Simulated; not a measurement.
# One crystal, many levels of theory: SnS2 (layers cut from the bulk crystal)

Which level of theory is worth its cost for the gap of SnS2 (layers cut from the bulk crystal)?

Calculated with an electronic-structure code; density functionals, hybrids and G0W0, plane waves, PAW.

Report form: the programs' logs are mostly left out.

## 1. The structure

The cell holds 3 atoms: 2 S and 1 Sn. Its edges and angles: a = 3.667 Å, b = 3.667 Å, c = 29.100 Å, α = 90.0°, β = 90.0°, γ = 120.0°. It derives from SnS2. Vacuum lies along c.

The structure was relaxed with PBE-D3(BJ). At the settings of the band run the largest force is still 0.07 eV/Å. The runs that relaxed it are not among those shown. The Coulomb interaction is cut off across the vacuum.

## 2. PBE on the 6×6×1 mesh

Levels along a band path, at the cheap level, show where the edges lie and whether the meshes to come will hold them.

This step: DFT, PBE, plane waves, PAW; PAW set soft_1.

Contents of input.yaml:

```yaml
crystal:
  lattice:
    - [3.6673868508, 0.0, 0.0]
    - [-1.8336934254, 3.1760501783, 0.0]
    - [0.0, 0.0, 29.1]
  atoms:
    - { symbol: S, position: [0.0, 0.0, 0.4490439203] }
    - { symbol: Sn, position: [0.3333333333, 0.6666666667, 0.5] }
    - { symbol: S, position: [0.6666666667, 0.3333333333, 0.5509560797] }
  periodic: [true, true, false]
kpoints:
  mp_grid: { grid: [6, 6, 1] }
  band_path:
    path:
      - [0, 0, 0]
      - [0.5, 0, 0]
      - [0.3333333333333, 0.3333333333333, 0]
      - [0, 0, 0]
    npoints: 10
hamiltonian:
  xc: pbe
  pseudopotentials: { kind: paw, paw: { folder: soft_1 } }
scf:
  occupations: { method: fermi_dirac, width: 0.02 }
  n_extra_bands: 5
output:
  eigenvalues: true
  forces: true
  stress: true
  write_density: true
  write_potential: true
  elf: true
  volumetric_format: npy
```

On the command line:

```sh
dft run input.yaml --threads 4 --pin off --max-ram 17510MiB --backend cpu --events-out ev --progress --plain --runs-dir out
```

It took 2.6 s on 4 threads of Arm Neoverse V1, shared host; peak memory 0.57 GiB; 9.3 s of CPU time.

Numbers from this step:

| Property | Result |
| --- | --- |
| filled bands | 13 |
| gap | 1.572 eV |
| valence top at | k = (0.150, 0.000, 0.000) |
| conduction bottom at | M |
| least direct gap | 1.831 eV |
| cell height | 29.10 Å |
| thickness between outer atoms | 2.966 Å |
| ionisation potential (top face) | 6.767 eV |
| electron affinity (top face) | 5.196 eV |

The gap is indirect, with the least direct gap 0.26 eV higher.

## 3. PBE+SOC on the 6×6×1 mesh

The many-body steps leave out spin-orbit coupling, so its effect is taken from a two-component run, with twice the bands.

This step: DFT, PBE with spin-orbit coupling, plane waves, PAW; PAW set soft_1.

Contents of input.yaml:

```yaml
crystal:
  lattice:
    - [3.6673868508, 0.0, 0.0]
    - [-1.8336934254, 3.1760501783, 0.0]
    - [0.0, 0.0, 29.1]
  atoms:
    - { symbol: S, position: [0.0, 0.0, 0.4490439203] }
    - { symbol: Sn, position: [0.3333333333, 0.6666666667, 0.5] }
    - { symbol: S, position: [0.6666666667, 0.3333333333, 0.5509560797] }
  periodic: [true, true, false]
kpoints:
  mp_grid: { grid: [6, 6, 1] }
  band_path:
    path:
      - [0.0, 0.0, 0.0]
      - [0.5, 0.0, 0.0]
      - [0.3333333333, 0.3333333333, 0.0]
      - [0.15, 0.0, 0.0]
    npoints: 1
hamiltonian:
  xc: pbe
  pseudopotentials: { kind: paw_fr, paw: { folder: soft_1 } }
scf:
  occupations: { method: fixed }
  n_extra_bands: 10
magnetization:
  noncollinear: true
  spin_orbit: true
output:
  eigenvalues: true
  forces: true
  stress: true
```

Run time: 8.2 s. Hardware: 4 threads; peak memory 1.1 GiB; 31 s of CPU time.

Numbers from this step:

| Property | Result |
| --- | --- |
| gap | 1.575 eV |
| valence top at | k = (0.150, 0.000, 0.000) |
| conduction bottom at | M |
| least direct gap | 1.833 eV |
| cell height | 29.10 Å |
| thickness between outer atoms | 2.966 Å |
| ionisation potential (top face) | 6.765 eV |
| electron affinity (top face) | 5.190 eV |

The gap is that of PBE.

## 4. HSE06 on the 6×6×1 mesh

The screened hybrid is the usual rung above semilocal functionals: a quarter of exact exchange, cut off beyond a few ångström.

This step: DFT, HSE06, plane waves, PAW; PAW set soft_1.

input.yaml, the sections that differ from step 3:

```yaml
hamiltonian:
  xc: hse06
  pseudopotentials: { kind: paw, paw: { folder: soft_1 } }
scf:
  occupations: { method: fixed }
  n_extra_bands: 5
output:
  eigenvalues: true
  write_density: true
  write_potential: true
  elf: true
  volumetric_format: npy
# crystal, kpoints: as in step 3
# magnetization: removed
```

It took 50 s on 4 threads; peak memory 4.2 GiB; 3.1 min of CPU time.

Numbers from this step:

```yaml
gap: 2.392 eV
valence_top_at: k = (0.150, 0.000, 0.000)
conduction_bottom_at: M
least_direct_gap: 2.680 eV
ionisation_potential_top_face: 7.392 eV
electron_affinity_top_face: 5.000 eV
```

The gap stands +0.82 eV against PBE.

## 5. G0W0@PBE, 6×6×1 mesh, 403 empty bands, screening to 65 eV, PAW set soft_1 files

Now the one-shot GW correction: screening in the RPA, then the self-energy of the levels asked for. This step takes PAW set soft_1 files.

This step: G0W0 on PBE, plane waves, PAW; PAW set soft_1.

Contents of input.yaml:

```yaml
crystal:
  lattice:
    - [3.6673868508, 0.0, 0.0]
    - [-1.8336934254, 3.1760501783, 0.0]
    - [0.0, 0.0, 29.1]
  atoms:
    - { symbol: S, position: [0.0, 0.0, 0.4490439203] }
    - { symbol: Sn, position: [0.3333333333, 0.6666666667, 0.5] }
    - { symbol: S, position: [0.6666666667, 0.3333333333, 0.5509560797] }
  periodic: [true, true, false]
kpoints:
  mp_grid: { grid: [6, 6, 1] }
hamiltonian:
  xc: pbe
  pseudopotentials: { kind: paw, paw: { folder: soft_1 } }
scf:
  occupations: { method: fixed }
  convergence: { dr2_threshold: 1.0e-10 }
gw:
  n_empty_bands: 403
  ecut_chi: 65.0
  qp_bands: [v2, c2]
  qp_kpoints: band_edges
  screening: { model: contour_deformation }
```

It took 1.7 min on 4 threads; peak memory 2.3 GiB.

This step gave:

* bands summed: 416
* plane waves in the screening matrix: 429
* G0W0 gap on the mesh: 2.853 eV
* k of the valence top: 0, 0.1667, 0
* k of the conduction bottom: 0, -0.5, 0
* starting gap on the mesh: 1.576 eV
* least direct G0W0 gap on the computed points: 3.146 eV

The gap on the mesh goes from 1.58 eV to 2.85 eV, a correction of +1.28 eV. Between the two edge states, bare exchange in place of the xc potential would open the gap by 5.99 eV, and correlation takes back 4.72 eV.

## 6. The ladder

Times are wall times on 4 threads of Arm Neoverse V1, shared host, good to a factor of about two. G0W0 rows are gaps on the mesh, lowered by the amount that the mesh misses the start's edges, a rough step that assumes the same correction there, and left as they are where G0W0 moved an edge. Each GW time includes its own self-consistent start, and the row with a band path holds that path's cost.

```csv
level,mesh,"empty bands, cutoff",gap (eV),least direct gap (eV),time
PBE,6×6×1,-,1.57,1.83,2.6 s
PBE+SOC,6×6×1,-,1.57,1.83,8.2 s
HSE06,6×6×1,-,2.39,2.68,50 s
G0W0@PBE,6×6×1,"403, 65 eV",2.85,-,1.7 min
```

## 7. Results

```yaml
pbe: 1.57 eV
pbe_soc: 1.57 eV
hse06: 2.39 eV
g0w0_pbe: 2.85 eV (416 bands)
how_g0w0_is_read: gap on the mesh, lowered by the amount that the mesh misses the start's edges, a rough step that assumes the same correction there
known_limits: not at the basis limit; coarse mesh for a sheet; no spin-orbit coupling
```

What this shows: No functional comes within 0.25 eV of G0W0@PBE. Of the functionals, HSE06 lies nearest G0W0@PBE (−0.46 eV), at 0.49 times its time. Spin-orbit coupling changes the PBE gap by +0.003 eV; only rows marked SOC hold it. Bands and cutoff are finite, so the gap is not at the basis limit. The miss can reach some tenths of an eV and take either sign; the mesh is an error of its own. The mesh in the plane is coarse for a sheet; gap and any exciton binding can still move on denser ones.

[Paths, hosts, dates, memory and timing lines, banners, echoed tables and standing remarks are left out of the program output.]

[Logs are printed without paths, hosts, clocks, repeated set-up lines and the standing remarks that a program may print on its own settings, such as how far it seeks lower states.]

[Runs of the session that timed out or met a known fault of the program may be left out.]

[Cells called generated may have been cut or substituted from an entry of the Crystallography Open Database or the Materials Project.]

[Hosts, paths, dates, database ids (printed as entryN), source tags and the programs' standing remarks are cut or masked in the printed files.]
